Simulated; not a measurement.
# Electron–phonon scattering in Te2Pt (P-3m1)

The plan: relax Te2Pt (P-3m1), check its phonons, and, if the lattice is stable, compute its Eliashberg function and ρ(T).

Method: DFT PBE, scalar-relativistic, plane waves, PAW.

Report form: the programs' logs are mostly left out.

## Step 1: Set-up

Symmetry: P-3m1, No. 164, trigonal system. Conventional cell: a = 4.010 Å, b = 4.010 Å, c = 5.201 Å, α = 90.00°, β = 90.00°, γ = 120.00°. Te has 3 Pt at 2.66 Å nearest. Nearest to Pt lie 6 Te at 2.66 Å. Farther neighbours and most contacts between anions are not listed.

Coordinates:

```cif
data_structure
_symmetry_space_group_name_H-M 'P 1'
_symmetry_Int_Tables_number 1
_cell_length_a 4.0100
_cell_length_b 4.0100
_cell_length_c 5.2010
_cell_angle_alpha 90.000
_cell_angle_beta 90.000
_cell_angle_gamma 120.000
_cell_volume 72.43
loop_
_atom_site_label
_atom_site_type_symbol
_atom_site_fract_x
_atom_site_fract_y
_atom_site_fract_z
_atom_site_occupancy
Te1 Te 0.33333 0.66667 0.25000 1
Te2 Te 0.66667 0.33333 0.75000 1
Pt3 Pt 0.00000 0.00000 0.00000 1
```

## Step 2: Rough relaxation

Large forces or a large pressure at the start call for a first relaxation with loose thresholds.

Input file input.yaml:

```yaml
crystal:
  lattice:
    - [4.01, 0.0, 0.0]
    - [-2.005, 3.4727618692, 0.0]
    - [0.0, 0.0, 5.201]
  atoms:
    - { symbol: Te, position: [0.3333333333, 0.6666666667, 0.25] }
    - { symbol: Te, position: [0.6666666667, 0.3333333333, 0.75] }
    - { symbol: Pt, position: [0.0, 0.0, 0.0] }
kpoints:
  mp_grid: { grid: [6, 6, 4] }
hamiltonian:
  xc: pbe
scf:
  occupations: { method: gaussian, width: 0.1 }
output:
  forces: true
  stress: true
  eigenvalues: true
relax:
  adjacent_minimum: "off"
  f_tol: 0.05
  max_steps: 80
  cell: { stress_tol: 0.5 }
```

Started as:

```
> dft run input.yaml --threads 4 --pin off --max-ram 10240MiB --backend cpu --events-out ev --progress --plain --runs-dir out
```

The job ended after 3.6 s (4 threads of Intel Xeon 6975P-C (Granite Rapids), shared host; peak memory 0.49 GiB).

The steps of the relaxation:

```tsv
step	energy less that of the first step (eV)	largest force component (eV/Å)	pressure (GPa)	volume (Å³)
1	0.0000	1.0403	8.63	72.43
2	0.2567	1.4560	-7.54	81.15
3	-0.1441	0.2054	-0.86	77.48
4	-0.1491	0.0684	-0.35	78.74
5	-0.1515	0.0163	0.05	78.05
6*	-0.1528	0.0163	0.04	78.05
```

Relaxation steps marked * repeat the geometry before them on a plane-wave basis chosen anew for their cell, so energy and pressure can jump there. Relaxation step 2 was tried and not accepted.

Forces are held to the 12 operations that the run works with; a distortion that breaks them can't arise in this run.

```tsv
conventional cell, symmetrised	before	after	change
a (Å)	4.010	4.089	+2.0 %
b (Å)	4.010	4.089	+2.0 %
c (Å)	5.201	5.391	+3.7 %
volume (Å³/atom)	24.14	26.02	+7.8 %
```

The atoms that moved most (Å, as changes of fractional coordinates times the final cell):

```tsv
atom	dx	dy	dz	length
Te2	0.000	0.000	-0.014	0.014
Te1	0.000	0.000	0.014	0.014
```

The relaxed structure:

```xyz
3
Lattice="4.0888 0.0000 0.0000 -2.0444 3.5410 0.0000 0.0000 0.0000 5.3911" Properties=species:S:1:pos:R:3 pbc="T T T"
Te    0.0000    2.3607    1.3621
Te    2.0444    1.1803    4.0290
Pt    0.0000    0.0000    0.0000
```

Numbers from this step:

```
pressure          : 0.04224 GPa
volume per atom   : 26.02 Å³
metallic on mesh  : yes
gap on the k-mesh : 0 eV
```

The largest force is now 0.016 eV/Å and the largest stress component 0.16 GPa.

## Step 3: Relaxation

Lattice constant and positions set the bands and the force constants, so the cell is relaxed first.

Input file input.yaml:

```yaml
crystal:
  lattice:
    - [4.0888072576, 0.0, 0.0]
    - [-2.0444036288, 3.5410109563, 0.0]
    - [0.0, 0.0, 5.3910612853]
  atoms:
    - { symbol: Te, position: [0.3333333333, 0.6666666667, 0.2526604039] }
    - { symbol: Te, position: [0.6666666667, 0.3333333333, 0.7473395961] }
    - { symbol: Pt, position: [0.0, 0.0, 0.0] }
kpoints:
  mp_grid: { grid: [9, 9, 6] }
hamiltonian:
  xc: pbe
scf:
  occupations: { method: gaussian, width: 0.1 }
output:
  forces: true
  stress: true
  eigenvalues: true
  write_density: true
  write_potential: true
  elf: true
  volumetric_format: npy
relax:
  adjacent_minimum: "off"
  f_tol: 0.005
  max_steps: 80
  cell: { stress_tol: 0.05 }
```

Run time: 7 s. Hardware: 4 threads; peak memory 0.55 GiB; 25 s of CPU time.

Relaxation path:

```tsv
step	energy less that of the first step (eV)	largest force component (eV/Å)	pressure (GPa)	volume (Å³)
1	0.0000	0.0193	-0.03	78.05
2	0.0004	0.0791	-0.06	77.39
3	-0.0003	0.0008	-0.02	77.82
4	-0.0004	0.0044	-0.01	77.72
5	-0.0005	0.0001	0.00	77.61
6	-0.0004	0.0001	0.00	77.61
```

The log counts 1 steps on a newly chosen plane-wave basis, not all of them marked here; energy and pressure can jump at such steps. Relaxation step 2 was tried and not accepted.

```tsv
conventional cell, symmetrised	before	after	change
a (Å)	4.089	4.091	+0.1 %
b (Å)	4.089	4.091	+0.1 %
c (Å)	5.391	5.354	-0.7 %
volume (Å³/atom)	26.02	25.87	-0.6 %
```

The relaxed structure:

```
Te Pt
1.0
     4.09138    0.00000    0.00000
    -2.04569    3.54324    0.00000
     0.00000    0.00000    5.35352
Te Pt
2 1
Direct
  0.33333 0.66667 0.25434
  0.66667 0.33333 0.74566
  0.00000 0.00000 0.00000
```

This step gave:

| Item | Value |
| --- | --- |
| pressure | 0.002204 GPa |
| volume per atom | 25.87 Å³ |

ELF in the ac plane at fractional y = 0.000, with atoms of Pt within 0.2 Å of it. It is the smooth field of the valence electrons, not physical close to the nuclei.

Values, 18 rows by 14 columns, each cell a mean:
```
0.68 0.66 0.54 0.37 0.29 0.28 0.24 0.22 0.25 0.28 0.30 0.41 0.61 0.67
0.66 0.60 0.42 0.31 0.32 0.36 0.35 0.34 0.36 0.35 0.30 0.33 0.50 0.62
0.50 0.42 0.31 0.31 0.41 0.47 0.47 0.46 0.48 0.46 0.37 0.30 0.34 0.45
0.35 0.32 0.29 0.34 0.46 0.52 0.50 0.49 0.51 0.51 0.42 0.32 0.29 0.33
0.26 0.25 0.26 0.33 0.47 0.53 0.52 0.52 0.53 0.52 0.42 0.31 0.25 0.25
0.17 0.17 0.20 0.28 0.43 0.52 0.55 0.55 0.54 0.51 0.37 0.25 0.18 0.17
0.07 0.07 0.10 0.17 0.32 0.43 0.51 0.52 0.49 0.41 0.26 0.15 0.08 0.07
0.03 0.03 0.05 0.10 0.19 0.28 0.35 0.37 0.33 0.26 0.15 0.08 0.04 0.03
0.01 0.02 0.03 0.06 0.12 0.17 0.22 0.23 0.21 0.16 0.09 0.05 0.02 0.01
0.02 0.02 0.04 0.07 0.15 0.22 0.28 0.29 0.26 0.20 0.11 0.06 0.03 0.02
0.05 0.06 0.09 0.15 0.29 0.40 0.48 0.49 0.45 0.37 0.23 0.13 0.07 0.06
0.12 0.12 0.16 0.24 0.40 0.50 0.55 0.55 0.54 0.48 0.33 0.21 0.14 0.12
0.24 0.23 0.25 0.32 0.47 0.53 0.53 0.53 0.53 0.52 0.41 0.30 0.23 0.23
0.31 0.29 0.29 0.35 0.47 0.52 0.51 0.50 0.52 0.52 0.42 0.33 0.28 0.30
0.45 0.39 0.30 0.32 0.43 0.49 0.48 0.47 0.49 0.48 0.38 0.30 0.32 0.41
0.61 0.54 0.37 0.30 0.36 0.41 0.41 0.40 0.41 0.40 0.32 0.30 0.43 0.56
0.68 0.65 0.51 0.35 0.29 0.29 0.26 0.25 0.27 0.30 0.30 0.39 0.58 0.66
0.67 0.68 0.58 0.40 0.28 0.25 0.20 0.18 0.22 0.26 0.30 0.45 0.64 0.68
```
Columns run along a (4.1 Å), rows up along c (5.4 Å). Atoms in or near the plane, at fractional coordinates: Pt at (0.00, 0.00).

Electrostatic potential energy in the ac plane at fractional y = 0.000, with atoms of Pt within 0.2 Å of it. With pseudopotentials it is smooth inside the atoms' cores, unlike the true potential.

Ten even steps from '0' (-62 eV) to '9' (17 eV), each cell a mean:
```
00379999998610
12589999999741
66899999999976
88999988999998
99999988899999
99999998999999
99999999999999
99999999999999
99999999999999
99999999999999
99999999999999
99999999999999
99999988899999
99999988899999
77899999999987
34689999999853
00379999998620
00269999998510
```
Columns run along a (4.1 Å; values clipped at the 3rd and 97th percentile), rows up along c (5.4 Å). Atoms in or near the plane, at fractional coordinates: Pt at (0.00, 0.00).

Valence density in the ac plane at fractional y = 0.000, with atoms of Pt within 0.2 Å of it. It is the smooth field of the valence electrons, not physical close to the nuclei.

Ten steps, logarithmic in the rise over the least value, from '0' (0 e/Å³) to '9' (11 e/Å³), each cell a mean:
```
99753211123589
88642221223478
65432222222345
33222222222223
11112222221111
00111222221110
00001112111000
00000111110000
00000111110000
00000111110000
00001111110000
00011122211100
11111222221111
22222222222222
54322222222345
77532222223467
99742211123589
99753211123689
```
Columns run along a (4.1 Å), rows up along c (5.4 Å). Atoms in or near the plane, at fractional coordinates: Pt at (0.00, 0.00).

The largest force is now 1.1e-4 eV/Å and the largest stress component 0.0026 GPa.

## Step 4: Relaxing tightly for phonons

Phonons are second derivatives about the minimum, so the remaining forces must be small: the thresholds are tightened.

Input file input.yaml:

```yaml
crystal:
  lattice:
    - [4.0913762868, 0.0, 0.0]
    - [-2.0456881434, 3.5432358008, 0.0]
    - [0.0, 0.0, 5.3535152543]
  atoms:
    - { symbol: Te, position: [0.3333333333, 0.6666666667, 0.2543355889] }
    - { symbol: Te, position: [0.6666666667, 0.3333333333, 0.7456644111] }
    - { symbol: Pt, position: [0.0, 0.0, 0.0] }
kpoints:
  mp_grid: { grid: [9, 9, 6] }
hamiltonian:
  xc: pbe
scf:
  occupations: { method: methfessel_paxton, width: 0.2 }
output:
  forces: true
  stress: true
  eigenvalues: true
relax:
  adjacent_minimum: "off"
  f_tol: 0.001
  max_steps: 60
  cell: { stress_tol: 0.01 }
```

Elapsed: 4.7 s, on 4 threads; peak memory 0.54 GiB; 17 s of CPU time.

Little changed from the start: no atom moved by 0.005 Å and no cell edge by 0.1 %.

This step gave:

```yaml
pressure: 5.16e-4 GPa
```

The largest force is now 8.6e-5 eV/Å and the largest stress component 0.0018 GPa, small enough for phonons.

## Step 5: Lattice stability: q 2×2×2, k 4×4×4

Before any scattering is computed, the phonons show whether the structure is a minimum.

Input file input.yaml:

```yaml
crystal:
  lattice:
    - [4.09171744, 0.0, 0.0]
    - [-2.04585872, 3.5435312481, 0.0]
    - [0.0, 0.0, 5.3534220142]
  atoms:
    - { symbol: Te, position: [0.3333333333, 0.6666666667, 0.2542407917] }
    - { symbol: Te, position: [0.6666666667, 0.3333333333, 0.7457592083] }
    - { symbol: Pt, position: [0.0, 0.0, 0.0] }
kpoints:
  mp_grid: { grid: [4, 4, 4] }
hamiltonian:
  xc: pbe
scf:
  occupations: { method: methfessel_paxton, width: 0.2 }
output:
  eigenvalues: true
phonons:
  method: dfpt
  qmesh: [2, 2, 2]
  temperatures: { t_max: 1000, t_step: 50 }
  qpath:
    path:
      - [[0.0, 0.0, 0.0], [0.5, 0.0, 0.0], [0.33333333, 0.33333333, 0.0], [0.0, 0.0, 0.0], [0.0, 0.0, 0.5], [0.5, 0.0, 0.5], [0.33333333, 0.33333333, 0.5], [0.0, 0.0, 0.5]]
      - [[0.5, 0.0, 0.5], [0.5, 0.0, 0.0]]
      - [[0.33333333, 0.33333333, 0.5], [0.33333333, 0.33333333, 0.0]]
    npoints: 10
```

Elapsed: 20 s, on 4 threads; peak memory 0.66 GiB.

This step gave:

```yaml
zero_point_energy: 0.06377 eV/cell
share_of_imaginary_modes_in_the_plain_interpolation_between_solved_wavevectors: 0
highest_frequency_solved_or_plainly_interpolated: 166.2 cm⁻¹
debye_temperature_second_moment: 225 K
```

Solved on the 2×2×2 mesh alone; all other wavevectors are interpolated. The phonon branches at the labelled points (cm⁻¹):

```tsv
point	branch 1	branch 2	branch 3	branch 4	branch 5	branch 6	branch 7	branch 8	branch 9
Γ	0	0	0	102	102	142	154	159	159
halfway	36	37	70	109	120	137	148	158	159
M	61	75	99	107	112	140	146	155	162
halfway	75	75	102	108	109	138	148	154	161
K	77	97	97	106	106	135	149	157	157
halfway	42	49	75	114	118	136	148	156	160
Γ	0	0	0	102	102	142	154	159	159
halfway	22	22	31	109	109	142	158	163	163
A	31	31	44	115	115	142	161	166	166
halfway	44	47	73	111	129	137	152	163	164
L	64	68	95	109	115	144	149	155	160
halfway	66	82	101	108	113	144	146	151	159
H	71	104	104	106	106	138	145	153	153
halfway	48	55	78	113	127	136	151	161	163
A	31	31	44	115	115	142	161	166	166
jump to L	64	68	95	109	115	144	149	155	160
halfway	65	70	101	104	113	143	147	155	161
M	61	75	99	107	112	140	146	155	162
jump to H	71	104	104	106	106	138	145	153	153
halfway	74	100	100	106	106	136	147	155	155
K	77	97	97	106	106	135	149	157	157
```

Lowest modes at the softest wavevector of the mesh. The modes at q = (0.000, 0.000, 0.500) (shares of kinetic energy by element, %):

```tsv
mode	frequency (cm⁻¹)	Te %	Pt %
1	30.7	55	45
2	30.7	55	45
3	43.6	54	46
4	115.2	100	0
5	115.2	100	0
6	141.9	100	0
```

Displacements in mode 2 (30.7 cm⁻¹), the largest set to 1, in the home cell:
```
Te1 -0.12  0.96  0.00
Te2  0.12 -0.96  0.00
Pt3 -0.13  1.00  0.00
```

Displacements in mode 3 (43.6 cm⁻¹), the largest set to 1, in the home cell:
```
Te1  0.00  0.00  0.94
Te2  0.00  0.00 -0.94
Pt3  0.00  0.00  1.00
```

Among the solved wavevectors the lowest mode, translations apart, is 30.7 cm⁻¹, so these are real on this k mesh.

## Step 6: Resistivity: q 2×2×2, k 4×4×4, scattering 8×8×8

The cheapest meshes give a first estimate and the cost of a run.

Changes to input.yaml since step 5:

```diff
@@ -27 +27,6 @@
     npoints: 10
+  electrical_resistivity:
+    mesh: [8, 8, 8]
+    temperatures: [20.0, 50.0, 77.0, 100.0, 150.0, 200.0, 300.0, 400.0, 600.0, 800.0]
+  superconductivity: { mesh: [8, 8, 8], eliashberg_equations: false }
+  electron_occupations: "off"
```

Wall time 39 s (4 threads); peak memory 0.89 GiB.

Numbers from this step:

- zero point energy: 0.06376 eV/cell
- resistivity at 300 K: 24.3 μΩ cm, mean of the axes
- coupling constant λ: 0.3003
- density of states at the Fermi level: 0.5288 states/eV a spin and cell
- log mean phonon energy ħω_log: 10.17 meV
- transport coupling constant λ_tr: 0.3174, 0.3174, 0.3116 (xx, yy, zz)
- Drude plasma energy: 3.914, 3.914, 3.792 eV (xx, yy, zz)
- resistivity times mean free path: 23, 23, 23.82 × 10⁻¹⁶ Ω m² (xx, yy, zz)
- second-moment phonon energy ħω₂: 12.80 meV

Some points of the scattering mesh along the symmetry lines, up to three branches each (those of largest λ), at most 39 rows; the frequencies are those of the scattering step, which can differ from the solved and plainly interpolated ones; single rows converge slowly. Mode couplings:

```tsv
q1	q2	q3	branch	ħω (meV)	λ_q	half width (meV)
0.375	0.25	0	2	10.75	0.134	0.0257
0.375	0.25	0	4	12.89	0.098	0.027
0.375	0.25	0	5	13.46	0.123	0.0369
0	0	0.25	1	2.66	0.0608	7.15e-4
0	0	0.25	2	2.66	0.0608	7.15e-4
0	0	0.25	3	3.81	0.0643	0.00155
0.375	0	0.5	1	7.23	0.0445	0.00387
0.375	0	0.5	3	11.81	0.0502	0.0116
0.375	0	0.5	4	12.7	0.0417	0.0112
0	0	0.5	1	3.81	0.0469	0.00113
0	0	0.5	2	3.81	0.0469	0.00113
0	0	0.5	3	5.4	0.0307	0.00149
0.5	0	0	1	7.62	0.168	0.0162
0.5	0	0	3	12.24	0.112	0.0279
0.5	0	0	5	13.83	0.0427	0.0136
```

By its own test the run is not converged in the mesh. λ = 0.300 and 24.3 μΩ cm at 300 K. The run's own test puts 26 % between its two finest meshes on the component of the resistivity at 300 K that moves most, so it is not converged. By the run's own test λ moves by 22 % between its two finest scattering meshes.

## Step 7: Coupling and resistivity: q 3×3×2, k 6×6×4, scattering 12×12×8

The next rung changes the q mesh, which sets the reach of the force constants and couplings; the k mesh of the density and its response; the scattering mesh, which samples the Fermi surface; the phonon self-energy between the q points, now taken in.

input.yaml, the sections that differ from step 6:

```yaml
kpoints:
  mp_grid: { grid: [6, 6, 4] }
phonons:
  method: dfpt
  qmesh: [3, 3, 2]
  temperatures: { t_max: 1000, t_step: 50 }
  qpath:
    path:
      - [[0.0, 0.0, 0.0], [0.5, 0.0, 0.0], [0.33333333, 0.33333333, 0.0], [0.0, 0.0, 0.0], [0.0, 0.0, 0.5], [0.5, 0.0, 0.5], [0.33333333, 0.33333333, 0.5], [0.0, 0.0, 0.5]]
      - [[0.5, 0.0, 0.5], [0.5, 0.0, 0.0]]
      - [[0.33333333, 0.33333333, 0.5], [0.33333333, 0.33333333, 0.0]]
    npoints: 10
  electrical_resistivity:
    mesh: [12, 12, 8]
    temperatures: [20.0, 50.0, 77.0, 100.0, 150.0, 200.0, 300.0, 400.0, 600.0, 800.0]
  superconductivity: { mesh: [12, 12, 8] }
# crystal, hamiltonian, scf, output: as in step 6
```

Elapsed: 5 min, on 4 threads; peak memory 4.3 GiB.

Numbers from this step:

- zero point energy: 0.06483 eV/cell
- highest frequency, solved or plainly interpolated: 165.2 cm⁻¹
- Debye temperature (second moment): 228 K
- resistivity at 300 K: 22.93 μΩ cm, mean of the axes
- coupling constant λ: 0.3473
- density of states at the Fermi level: 0.6316 states/eV a spin and cell
- log mean phonon energy ħω_log: 11.01 meV
- transport coupling constant λ_tr: 0.3689, 0.3689, 0.3591 (xx, yy, zz)
- Drude plasma energy: 4.307, 4.307, 4.098 eV (xx, yy, zz)
- resistivity times mean free path: 18.86, 18.86, 20.34 × 10⁻¹⁶ Ω m² (xx, yy, zz)
- second-moment phonon energy ħω₂: 12.96 meV

Some states were left unconverged by the eigensolver. By its own test the run is not converged in the mesh. λ = 0.347 and 22.9 μΩ cm at 300 K, against 0.300 and 24.3 in the run with q 2×2×2, k 4×4×4, scattering 8×8×8 (+15.7 % and -5.6 %). The run's own test puts 45 % between its two finest meshes on the component of the resistivity at 300 K that moves most, more than that change. By the run's own test λ moves by 26 % between its two finest scattering meshes.

## Step 8: Resistivity: phonons at a Fermi–Dirac width of 0.0259 eV, other temperatures

The phonons between the solved wavevectors can be interpolated plainly or with the electrons' self-energy, which keeps Kohn anomalies.

Changes to input.yaml since step 7:

```diff
@@ -29,3 +29,4 @@
     mesh: [12, 12, 8]
-    temperatures: [20.0, 50.0, 77.0, 100.0, 150.0, 200.0, 300.0, 400.0, 600.0, 800.0]
-  superconductivity: { mesh: [12, 12, 8] }
+    temperatures: [100.0, 300.0, 500.0, 700.0, 900.0, 1100.0, 1300.0]
+  superconductivity: { mesh: [12, 12, 8], eliashberg_equations: false }
+  electron_occupations: { method: fermi_dirac, width: 0.0259 }
```

The job ended after 6 min (4 threads; peak memory 4.3 GiB).

The run was cut off at its time limit.

The program's message: “electrical resistivity: cancelled by the caller after 217 completed wavevectors of the electron–phonon scattering”

The run did not finish in the time allowed, so it gives no couplings or resistivity.

(Part 1 of 2 ends here.)

[Logs are printed without paths, hosts, clocks, repeated set-up lines and the standing remarks that a program may print on its own settings, such as how far it seeks lower states.]

[Hosts, paths, dates, database ids (printed as entryN), source tags and the programs' standing remarks are cut or masked in the printed files.]
